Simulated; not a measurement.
# CrCuO2: parallel and opposed starts, part 2 of 2

Wanted: the moments of CrCuO2 and the energy of each order that was tried.

Plane-wave spin-polarised DFT; first run at LDA with U = 4.55 eV on Cr d and U = 7.8 eV on Cu d; each input names its own settings.

So far, largest site moment (μB): step 2 (run 1 (ferro ++)) 2.50; step 3 (run 2 (antiferro q=(0,1/2,1/2) +−−+)) 2.47; step 4 (order 3, typed as antiferro q=(1/2,1/2,1/2) +−+−) 2.50.

## (5) Run 4 (antiferro q=(0,0,1/2) +−+−)

Level of this step: LDA with U = 4.55 eV on Cr d and U = 7.8 eV on Cu d; plane-wave spin-polarised DFT, collinear, default PAW files, self-consistent single point.

To compare like with like, the orbital state of the lowest run so far is carried over.

The cell is doubled to 8 atoms to hold this order.

This run holds the same structure in another cell (a 11.906 → 5.953 Å, b 11.529 → 5.953 Å, c 11.529 → 11.906 Å, α 14.8 → 28.9°, β 14.5 → 28.9°, γ 14.5 → 28.9°).

The input, input.yaml:

```yaml
crystal:
  lattice:
    - [1.4867, 0.8583466452, 5.7]
    - [-1.4867, 0.8583466452, 5.7]
    - [0.0, -3.4333865808, 11.4]
  atoms:
    - { symbol: Cr, position: [0.5, 0.5, 0.25], spin: 3.0 }
    - { symbol: Cr, position: [0.5, 0.5, 0.75], spin: -3.0 }
    - { symbol: Cu, position: [0.0, 0.0, 0.0], spin: 1.0 }
    - { symbol: Cu, position: [0.0, 0.0, 0.5], spin: -1.0 }
    - { symbol: O, position: [0.10792, 0.10792, 0.05396] }
    - { symbol: O, position: [0.10792, 0.10792, 0.55396] }
    - { symbol: O, position: [0.89208, 0.89208, 0.44604] }
    - { symbol: O, position: [0.89208, 0.89208, 0.94604] }
magnetization:
  spin_polarized: true
kpoints:
  mp_grid: { grid: [10, 10, 5] }
hamiltonian:
  xc: lda
  hubbard:
    occupation_matrices:
      a0_more:
        matrix:
          - [0.9891, 0.0, 0.0, 0.0, 0.0]
          - [0.0, 0.5855, 0.0, 0.0, -0.3092]
          - [0.0, 0.0, 0.5855, -0.3092, 0.0]
          - [0.0, 0.0, -0.3092, 0.75, 0.0]
          - [0.0, -0.3092, 0.0, 0.0, 0.75]
      a0_less:
        matrix:
          - [0.0664, 0.0, 0.0, 0.0, 0.0]
          - [0.0, 0.1663, 0.0, 0.0, 0.0712]
          - [0.0, 0.0, 0.1663, 0.0712, 0.0]
          - [0.0, 0.0, 0.0712, 0.14, 0.0]
          - [0.0, 0.0712, 0.0, 0.0, 0.14]
      a1_more:
        matrix:
          - [0.9129, 0.0, 0.0, 0.0, 0.0]
          - [0.0, 0.9956, 0.0, 0.0, 0.0002]
          - [0.0, 0.0, 0.9956, 0.0002, 0.0]
          - [0.0, 0.0, 0.0002, 0.9965, 0.0]
          - [0.0, 0.0002, 0.0, 0.0, 0.9965]
      a1_less:
        matrix:
          - [0.9129, 0.0, 0.0, 0.0, 0.0]
          - [0.0, 0.9956, 0.0, 0.0, 0.0002]
          - [0.0, 0.0, 0.9956, 0.0002, 0.0]
          - [0.0, 0.0, 0.0002, 0.9965, 0.0]
          - [0.0, 0.0002, 0.0, 0.0, 0.9965]
    sites:
      - { site: 0, l: d, u_eff: 4.55, starting_ns: [{ spin: up, occupation_matrix: a0_more }, { spin: down, occupation_matrix: a0_less }] }
      - { site: 1, l: d, u_eff: 4.55, starting_ns: [{ spin: up, occupation_matrix: a0_less }, { spin: down, occupation_matrix: a0_more }] }
      - { site: 2, l: d, u_eff: 7.8, starting_ns: [{ spin: up, occupation_matrix: a1_more }, { spin: down, occupation_matrix: a1_less }] }
      - { site: 3, l: d, u_eff: 7.8, starting_ns: [{ spin: up, occupation_matrix: a1_less }, { spin: down, occupation_matrix: a1_more }] }
scf:
  occupations: { method: fermi_dirac, width: 0.1 }
  lower_state_search: "off"
checkpoint:
  write: ground.run
  compress: false
  write_wavefunctions: false
  write_every: 100000
```

On the command line:

```
$ dft run input.yaml --threads 2 --pin off --max-ram 5120MiB --backend cpu --events-out ev --progress --plain --runs-dir out
```

Numbers of over 12 decimals in the logs are rounded to 6 here.

Log:

```text
[...]
Crystal: 8 atoms, lattice volume = 87.286 Å³
Basis set: ecut = 420 eV, 1683 PW (Γ), FFT grids on a1−a2, a2, −a1−a2+a3
Bands: 59, of which v1, the nominal top of the filled ones, is band 45 counted from 1 (44 counted from 0)
Symmetry: 2 space group operations
[...]
k-points: 141 of 500 (time reversal used)
[...]
Free energy (F): -21972.307988 eV
[...]
Internal energy: -21972.307987 eV  (E = F + TS)
E sigma→0 (E₀):  -21972.307987 eV
Entropy (-TS):   -0.000001 eV (-0.000 meV/atom)
Fermi energy:    11.325386 eV
[...]
--- Specified on-site occupations, and those of the state reported ---
  electrons in the specified blocks: 28.2666 specified, 28.2640 found
[...]
Occupation matrices written to <dir>
[key lines of the parts left out:]
SCF converged after 16 iterations
Magnetization: 0.0000 μB (45.0000 up, 45.0000 down)
```

The job ended after 73 s (2 threads of Arm Neoverse V1, shared host; peak memory 1.2 GiB; 2.3 min of CPU time).

The run ends antiferromagnetic, with moments up to 2.47 μB; some typed moments fell under 0.15 μB, 3.35 meV an atom above the first run in free energy.

## (6) Run 5 (antiferro q=(0,1/2,1/2) +−+−)

To compare like with like, the orbital state of the lowest run so far is carried over.

The cell is doubled to 8 atoms to hold this order.

input.yaml: that of step 5 with these lines changed.

```diff
@@ -3,13 +3,13 @@
     - [1.4867, 0.8583466452, 5.7]
-    - [-1.4867, 0.8583466452, 5.7]
-    - [0.0, -3.4333865808, 11.4]
+    - [-2.9734, 1.7166932904, 11.4]
+    - [-1.4867, -0.8583466452, 11.4]
   atoms:
-    - { symbol: Cr, position: [0.5, 0.5, 0.25], spin: 3.0 }
-    - { symbol: Cr, position: [0.5, 0.5, 0.75], spin: -3.0 }
+    - { symbol: Cr, position: [0.5, 0.0, 0.5], spin: 3.0 }
+    - { symbol: Cr, position: [0.5, 0.5, 0.5], spin: -3.0 }
     - { symbol: Cu, position: [0.0, 0.0, 0.0], spin: 1.0 }
-    - { symbol: Cu, position: [0.0, 0.0, 0.5], spin: -1.0 }
-    - { symbol: O, position: [0.10792, 0.10792, 0.05396] }
-    - { symbol: O, position: [0.10792, 0.10792, 0.55396] }
-    - { symbol: O, position: [0.89208, 0.89208, 0.44604] }
-    - { symbol: O, position: [0.89208, 0.89208, 0.94604] }
+    - { symbol: Cu, position: [0.0, 0.5, 0.0], spin: -1.0 }
+    - { symbol: O, position: [0.10792, 0.0, 0.10792] }
+    - { symbol: O, position: [0.10792, 0.5, 0.10792] }
+    - { symbol: O, position: [0.89208, 0.0, 0.89208] }
+    - { symbol: O, position: [0.89208, 0.5, 0.89208] }
 magnetization:
@@ -17,3 +17,3 @@
 kpoints:
-  mp_grid: { grid: [10, 10, 5] }
+  mp_grid: { grid: [10, 5, 10] }
 hamiltonian:
```

Log:

```text
[...]
Crystal: 8 atoms, lattice volume = 87.286 Å³
Basis set: ecut = 420 eV, 1667 PW (Γ), FFT grids on a1, a2−a3, −2a1+a3
Bands: 59, of which v1, the nominal top of the filled ones, is band 45 counted from 1 (44 counted from 0)
Symmetry: 4 space group operations
[...]
k-points: 156 of 500
[...]
Starting moments: Σ|m| = 8 μB on 4 of 8 sites
[...]
Free energy (F): -21972.308029 eV
[...]
Internal energy: -21972.308028 eV  (E = F + TS)
E sigma→0 (E₀):  -21972.308029 eV
Entropy (-TS):   -0.000001 eV (-0.000 meV/atom)
Fermi energy:    11.337061 eV
[...]
--- Specified on-site occupations, and those of the state reported ---
  electrons in the specified blocks: 28.2666 specified, 28.2639 found
[...]
Occupation matrices written to <dir>
[key lines of the parts left out:]
SCF converged after 15 iterations
Magnetization: 0.0000 μB (45.0000 up, 45.0000 down)
```

The job ended after 40 s (2 threads; peak memory 1.3 GiB).

The run ends antiferromagnetic, with moments up to 2.47 μB; some typed moments fell under 0.15 μB, 3.35 meV an atom above the first run in free energy.

## (7) Run 6 (ferri +−)

To compare like with like, the orbital state of the lowest run so far is carried over.

The input, input.yaml:

```yaml
crystal:
  lattice:
    - [1.4867, 0.8583466452, 5.7]
    - [-1.4867, 0.8583466452, 5.7]
    - [0.0, -1.7166932904, 5.7]
  atoms:
    - { symbol: Cr, position: [0.5, 0.5, 0.5], spin: 3.0 }
    - { symbol: Cu, position: [0.0, 0.0, 0.0], spin: -1.0 }
    - { symbol: O, position: [0.10792, 0.10792, 0.10792] }
    - { symbol: O, position: [0.89208, 0.89208, 0.89208] }
magnetization:
  spin_polarized: true
kpoints:
  mp_grid: { grid: [10, 10, 10] }
hamiltonian:
  xc: lda
  hubbard:
    occupation_matrices:
      a0_more:
        matrix:
          - [0.9891, 0.0, 0.0, 0.0, 0.0]
          - [0.0, 0.5855, 0.0, 0.0, -0.3092]
          - [0.0, 0.0, 0.5855, -0.3092, 0.0]
          - [0.0, 0.0, -0.3092, 0.75, 0.0]
          - [0.0, -0.3092, 0.0, 0.0, 0.75]
      a0_less:
        matrix:
          - [0.0664, 0.0, 0.0, 0.0, 0.0]
          - [0.0, 0.1663, 0.0, 0.0, 0.0712]
          - [0.0, 0.0, 0.1663, 0.0712, 0.0]
          - [0.0, 0.0, 0.0712, 0.14, 0.0]
          - [0.0, 0.0712, 0.0, 0.0, 0.14]
      a1_more:
        matrix:
          - [0.9129, 0.0, 0.0, 0.0, 0.0]
          - [0.0, 0.9956, 0.0, 0.0, 0.0002]
          - [0.0, 0.0, 0.9956, 0.0002, 0.0]
          - [0.0, 0.0, 0.0002, 0.9965, 0.0]
          - [0.0, 0.0002, 0.0, 0.0, 0.9965]
      a1_less:
        matrix:
          - [0.9129, 0.0, 0.0, 0.0, 0.0]
          - [0.0, 0.9956, 0.0, 0.0, 0.0002]
          - [0.0, 0.0, 0.9956, 0.0002, 0.0]
          - [0.0, 0.0, 0.0002, 0.9965, 0.0]
          - [0.0, 0.0002, 0.0, 0.0, 0.9965]
    sites:
      - { site: 0, l: d, u_eff: 4.55, starting_ns: [{ spin: up, occupation_matrix: a0_more }, { spin: down, occupation_matrix: a0_less }] }
      - { site: 1, l: d, u_eff: 7.8, starting_ns: [{ spin: up, occupation_matrix: a1_less }, { spin: down, occupation_matrix: a1_more }] }
scf:
  occupations: { method: fermi_dirac, width: 0.1 }
  lower_state_search: "off"
checkpoint:
  write: ground.run
  compress: false
  write_wavefunctions: false
  write_every: 100000
```

Log:

```text
[...]
Crystal: 4 atoms, lattice volume = 43.643 Å³
Basis set: ecut = 420 eV, 817 PW (Γ), FFT grids on a1−a3, a2−a3, a3
Bands: 30, of which v1, the nominal top of the filled ones, is band 23 counted from 1 (22 counted from 0)
Symmetry: 12 space group operations
[...]
k-points: 116 of 1000
[...]
Starting moments: Σ|m| = 4 μB on 2 of 4 sites
[...]
Free energy (F): -10986.167406 eV
[...]
Internal energy: -10986.167405 eV  (E = F + TS)
E sigma→0 (E₀):  -10986.167405 eV
Entropy (-TS):   -0.000001 eV (-0.000 meV/atom)
Fermi energy:    11.296780 eV
[...]
--- Specified on-site occupations, and those of the state reported ---
  electrons in the specified blocks: 14.1333 specified, 14.1340 found
[...]
Occupation matrices written to <dir>
[key lines of the parts left out:]
SCF converged after 14 iterations
Magnetization: 3.0000 μB (24.0000 up, 21.0000 down)
```

It took 13 s on 2 threads; peak memory 0.53 GiB; 26 s of CPU time.

The run ends ferromagnetic, with moments up to 2.50 μB; some typed moments fell under 0.15 μB.

## (8) Start 7: ferro ++

An open shell under U can end in several orbital states, so this order is run again from the occupation matrices of the lowest run so far.

input.yaml: that of step 7 with these lines changed.

```diff
@@ -7,3 +7,3 @@
     - { symbol: Cr, position: [0.5, 0.5, 0.5], spin: 3.0 }
-    - { symbol: Cu, position: [0.0, 0.0, 0.0], spin: -1.0 }
+    - { symbol: Cu, position: [0.0, 0.0, 0.0], spin: 1.0 }
     - { symbol: O, position: [0.10792, 0.10792, 0.10792] }
@@ -48,3 +48,3 @@
       - { site: 0, l: d, u_eff: 4.55, starting_ns: [{ spin: up, occupation_matrix: a0_more }, { spin: down, occupation_matrix: a0_less }] }
-      - { site: 1, l: d, u_eff: 7.8, starting_ns: [{ spin: up, occupation_matrix: a1_less }, { spin: down, occupation_matrix: a1_more }] }
+      - { site: 1, l: d, u_eff: 7.8, starting_ns: [{ spin: up, occupation_matrix: a1_more }, { spin: down, occupation_matrix: a1_less }] }
 scf:
```

Log:

```text
[...]
Crystal: 4 atoms, lattice volume = 43.643 Å³
Basis set: ecut = 420 eV, 817 PW (Γ), FFT grids on a1−a3, a2−a3, a3
Bands: 30, of which v1, the nominal top of the filled ones, is band 23 counted from 1 (22 counted from 0)
Symmetry: 12 space group operations
[...]
k-points: 116 of 1000
[...]
Starting moments: Σ|m| = 4 μB on 2 of 4 sites
[...]
Free energy (F): -10986.167406 eV
[...]
Internal energy: -10986.167405 eV  (E = F + TS)
E sigma→0 (E₀):  -10986.167405 eV
Entropy (-TS):   -0.000001 eV (-0.000 meV/atom)
Fermi energy:    11.296688 eV
[...]
--- Specified on-site occupations, and those of the state reported ---
  electrons in the specified blocks: 14.1333 specified, 14.1340 found
[...]
Occupation matrices written to <dir>
[key lines of the parts left out:]
SCF converged after 14 iterations
Magnetization: 3.0000 μB (24.0000 up, 21.0000 down)
```

Run time: 13 s. Hardware: 2 threads; peak memory 0.53 GiB; 26 s of CPU time.

The run ends ferromagnetic, with moments up to 2.50 μB; some typed moments fell under 0.15 μB.

It ends on the same state as the earlier run of this order.

## (9) Run 8 (antiferro q=(0,1/2,1/2) +−−+)

An open shell under U can end in several orbital states, so this order is run again from the occupation matrices of the lowest run so far.

input.yaml: that of step 8 with these lines changed.

```diff
@@ -3,9 +3,13 @@
     - [1.4867, 0.8583466452, 5.7]
-    - [-1.4867, 0.8583466452, 5.7]
-    - [0.0, -1.7166932904, 5.7]
+    - [-2.9734, 1.7166932904, 11.4]
+    - [-1.4867, -0.8583466452, 11.4]
   atoms:
-    - { symbol: Cr, position: [0.5, 0.5, 0.5], spin: 3.0 }
-    - { symbol: Cu, position: [0.0, 0.0, 0.0], spin: 1.0 }
-    - { symbol: O, position: [0.10792, 0.10792, 0.10792] }
-    - { symbol: O, position: [0.89208, 0.89208, 0.89208] }
+    - { symbol: Cr, position: [0.5, 0.0, 0.5], spin: 3.0 }
+    - { symbol: Cr, position: [0.5, 0.5, 0.5], spin: -3.0 }
+    - { symbol: Cu, position: [0.0, 0.0, 0.0], spin: -1.0 }
+    - { symbol: Cu, position: [0.0, 0.5, 0.0], spin: 1.0 }
+    - { symbol: O, position: [0.10792, 0.0, 0.10792] }
+    - { symbol: O, position: [0.10792, 0.5, 0.10792] }
+    - { symbol: O, position: [0.89208, 0.0, 0.89208] }
+    - { symbol: O, position: [0.89208, 0.5, 0.89208] }
 magnetization:
@@ -13,3 +17,3 @@
 kpoints:
-  mp_grid: { grid: [10, 10, 10] }
+  mp_grid: { grid: [10, 5, 10] }
 hamiltonian:
@@ -48,3 +52,5 @@
       - { site: 0, l: d, u_eff: 4.55, starting_ns: [{ spin: up, occupation_matrix: a0_more }, { spin: down, occupation_matrix: a0_less }] }
-      - { site: 1, l: d, u_eff: 7.8, starting_ns: [{ spin: up, occupation_matrix: a1_more }, { spin: down, occupation_matrix: a1_less }] }
+      - { site: 1, l: d, u_eff: 4.55, starting_ns: [{ spin: up, occupation_matrix: a0_less }, { spin: down, occupation_matrix: a0_more }] }
+      - { site: 2, l: d, u_eff: 7.8, starting_ns: [{ spin: up, occupation_matrix: a1_less }, { spin: down, occupation_matrix: a1_more }] }
+      - { site: 3, l: d, u_eff: 7.8, starting_ns: [{ spin: up, occupation_matrix: a1_more }, { spin: down, occupation_matrix: a1_less }] }
 scf:
```

Log:

```text
[...]
Crystal: 8 atoms, lattice volume = 87.286 Å³
Basis set: ecut = 420 eV, 1667 PW (Γ), FFT grids on a1, a2−a3, −2a1+a3
Bands: 59, of which v1, the nominal top of the filled ones, is band 45 counted from 1 (44 counted from 0)
Symmetry: 4 space group operations
[...]
k-points: 156 of 500
[...]
Starting moments: Σ|m| = 8 μB on 4 of 8 sites
[...]
Free energy (F): -21972.308029 eV
[...]
Internal energy: -21972.308028 eV  (E = F + TS)
E sigma→0 (E₀):  -21972.308029 eV
Entropy (-TS):   -0.000001 eV (-0.000 meV/atom)
Fermi energy:    11.337083 eV
[...]
--- Specified on-site occupations, and those of the state reported ---
  electrons in the specified blocks: 28.2666 specified, 28.2639 found
[...]
Occupation matrices written to <dir>
[key lines of the parts left out:]
SCF converged after 17 iterations
Magnetization: 0.0000 μB (45.0000 up, 45.0000 down)
```

Run time: 56 s. Hardware: 2 threads; peak memory 1.3 GiB.

The run ends antiferromagnetic, with moments up to 2.47 μB; some typed moments fell under 0.15 μB, 3.35 meV an atom above the first run in free energy.

It ends on the same state as the earlier run of this order.

## (10) Energies of the orders

Lowest of the starts tried; no proof of the ground state; magnetic atoms are those with over 0.25 μB in the lowest state with moments; «order kept» is no where a typed moment turned over or fell under 0.15 μB. Ranking, by row:

```tsv
typed order	final state	order kept	energy over the lowest (meV an atom)	energy (meV a magnetic atom)	largest moment (μB)	net moment (μB a cell)	atoms
antiferro q=(1/2,1/2,1/2) +-+-	antiferromagnetic	no	0	0	2.5	0	8
ferro ++	ferromagnetic	no	0.135	0.539	2.501	3	4
ferri +-	ferromagnetic	no	0.135	0.539	2.501	3	4
antiferro q=(0,1/2,1/2) +-+-	antiferromagnetic	no	3.483	13.93	2.471	0	8
antiferro q=(0,1/2,1/2) +--+	antiferromagnetic	no	3.483	13.93	2.471	0	8
antiferro q=(0,0,1/2) +-+-	antiferromagnetic	no	3.488	13.95	2.471	0	8
```

## (11) What came out

- lowest state found: antiferromagnetic (typed antiferro q=(1/2,1/2,1/2) +−+−)
- largest site moment in that state: 2.50 μB
- net moment a cell in that state: 0 μB
- next state: ferromagnetic, 0.539 meV a magnetic atom higher

In words: Of the runs that finished, the antiferromagnetic state from the start «antiferro q=(1/2,1/2,1/2) +−+−» lies lowest, with moments up to 2.50 μB, 0.54 meV a magnetic atom below the next, a ferromagnetic state. The two lowest states lie so close that the mesh, the functional or spin–orbit coupling could swap them.

**Limits.** Only the starts of this study were tried, which is no proof of the ground state: further patterns and wavevectors are not in the ranking. The cell is a database entry; whether it is the phase that this substance takes at low temperature was not checked, so the results belong to this structure alone. The program's own search for lower states was off in the run that this rests on.

[Logs and program files are shortened in this print: banners, set-up blocks, solver, clock and traceback lines can be left out without a mark of their own.]

[Logs are printed without paths, hosts, clocks, repeated set-up lines and the standing remarks that a program may print on its own settings, such as how far it seeks lower states.]

[Hosts, paths, dates, database ids (printed as entryN), source tags and the programs' standing remarks are cut or masked in the printed files.]

[Where a cell is said to come from a database of computed structures, the database is the Materials Project.]
